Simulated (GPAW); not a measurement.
Two runs on WS2 (Tungstenite).

It takes space group R3m (No. 160, trigonal). Conventional cell: a = 3.158 Å, b = 3.158 Å, c = 18.490 Å, α = 90.00°, β = 90.00°, γ = 120.00°. Nearest to W lie 6 S at 2.39 to 2.42 Å. Nearest to S lie 3 W at 2.39 Å. S has 3 W at 2.42 Å nearest. Farther neighbours and most contacts between anions are not listed.

```
W S
1.0
     1.57900    0.91164    6.16333
    -1.57900    0.91164    6.16333
     0.00000   -1.82327    6.16333
W S
1 2
Direct
  0.00000 0.00000 0.00000
  0.24970 0.24970 0.24970
  0.41900 0.41900 0.41900
```

The cell and positions come from the Crystallography Open Database and are kept as given unless a step says otherwise. Spin-orbit coupling is left out unless a run names it.

The first (GPAW, G0W0 on LDA, PAW, 6×6×6 mesh, 86 bands, screening to 80 eV, Godby-Needs plasmon pole) moved the gap on the mesh from 0.94 eV to 1.34 eV.

Question: What gap does the second give (GPAW, G0W0 with rALDA vertex on LDA, PAW, 6×6×6 mesh, 40 bands, screening to 48 eV, Godby-Needs plasmon pole)?

1.33 eV, that is −0.01 eV from the first. 

These stock PAW sets were not made for GW; the filled d or f shell of W lies in the frozen core, which bears on start and correction.

The many-body steps are scalar-relativistic: spin-orbit coupling is not in them.

Wall times in the study that this comes from, which may hold more runs than are used here (GPAW, LDA, WS2, 3 atoms, k-mesh 6×6×6, cutoff 450 eV), all on 4 MPI ranks of Arm Neoverse V1, shared host:

| run | bands | screening cutoff | frequencies | wall time |
| --- | --- | --- | --- | --- |
| states at fixed density | 96 | – | – | 24 s |
| GW | 86 | 80 eV | plasmon pole | 15 min |
| GW | 40 | 48 eV | plasmon pole | 4.4 min |

Each time is that of one step. Some steps read the files of earlier runs, which need not all be listed here.

[Paths, hosts, dates, memory and timing lines, banners, echoed tables and standing remarks are left out of the program output.]

[Logs are printed without paths, hosts, clocks, repeated set-up lines and the standing remarks that a program may print on its own settings, such as how far it seeks lower states.]

[Runs of the session that timed out or met a known fault of the program may be left out.]

[Hosts, paths, dates, database ids (printed as entryN), source tags and the programs' standing remarks are cut or masked in the printed files.]
